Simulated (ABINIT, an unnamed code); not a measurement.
Two runs on CsLiMoO4 (F-43m).

```
Cs Li Mo O
1.0
     0.00000    4.19603    4.19603
     4.19603    0.00000    4.19603
     4.19603    4.19603    0.00000
Cs Li Mo O
1 1 1 4
Direct
  0.75000 0.75000 0.75000
  0.50000 0.50000 0.50000
  0.25000 0.25000 0.25000
  0.88637 0.37121 0.37121
  0.37121 0.37121 0.88637
  0.37121 0.88637 0.37121
  0.37121 0.37121 0.37121
```

The cell and positions are those that the Materials Project relaxed with its own functionals (PBE, PBE+U or r2SCAN), kept fixed. Spin-orbit coupling is left out unless a run names it.

The first (ABINIT, G0W0 on LDA, norm-conserving files, 2×2×2 mesh, 122 bands, screening to 114.3 eV, Godby-Needs plasmon pole) moved the gap on the mesh from 4.43 eV to 6.16 eV.

What gap does the second give (ABINIT, G0W0 on LDA, norm-conserving files, 2×2×2 mesh, 265 bands, screening to 176.9 eV, Godby-Needs plasmon pole)?

6.23 eV, that is +0.08 eV from the first. More bands and a higher cutoff deepen the correlation part, unequally for the two edges.

The 2×2×2 mesh is coarse for this cell, which bears on the long-range parts of exchange and screening.

The many-body steps are scalar-relativistic: spin-orbit coupling is not in them.

Measured cost of this study's runs, whether or not they are used above (ABINIT, LDA, CsLiMoO4, 7 atoms, cutoff 36 Ha), all on 4 MPI ranks of Arm Neoverse V1, shared host:

| run | k-mesh | bands | screening cutoff | frequencies | wall time |
| --- | --- | --- | --- | --- | --- |
| SCF | 4×4×4 | – | – | – | 45 s |
| states at fixed density | 2×2×2 | 291 | – | – | 3 min |
| screening | 2×2×2 | 122 | 4.2 Ha | plasmon pole | 34 s |
| G0W0 self-energy | 2×2×2 | 122 | 4.2 Ha | plasmon pole | 21 s |
| screening | 2×2×2 | 265 | 6.5 Ha | plasmon pole | 94 s |
| G0W0 self-energy | 2×2×2 | 265 | 6.5 Ha | plasmon pole | 1.7 min |

Each time is that of one step. Some steps read the files of earlier runs, which need not all be listed here.

[Paths, hosts, dates, memory and timing lines, banners, echoed tables and standing remarks are left out of the program output.]

[Logs are printed without paths, hosts, clocks, repeated set-up lines and the standing remarks that a program may print on its own settings, such as how far it seeks lower states.]

[Runs of the session that timed out or met a known fault of the program may be left out.]

[Hosts, paths, dates, database ids (printed as entryN), source tags and the programs' standing remarks are cut or masked in the printed files.]

[G0W0 gaps are taken among the corrected bands and points alone; a level outside them can change the order at an edge.]

[Where the unnamed code stands beside ABINIT at settings called matched, ABINIT's density can come from a denser mesh and the files from another edition; pairs whose starting gaps differed by over 0.03 eV were left out, so agreement reads better than it is.]
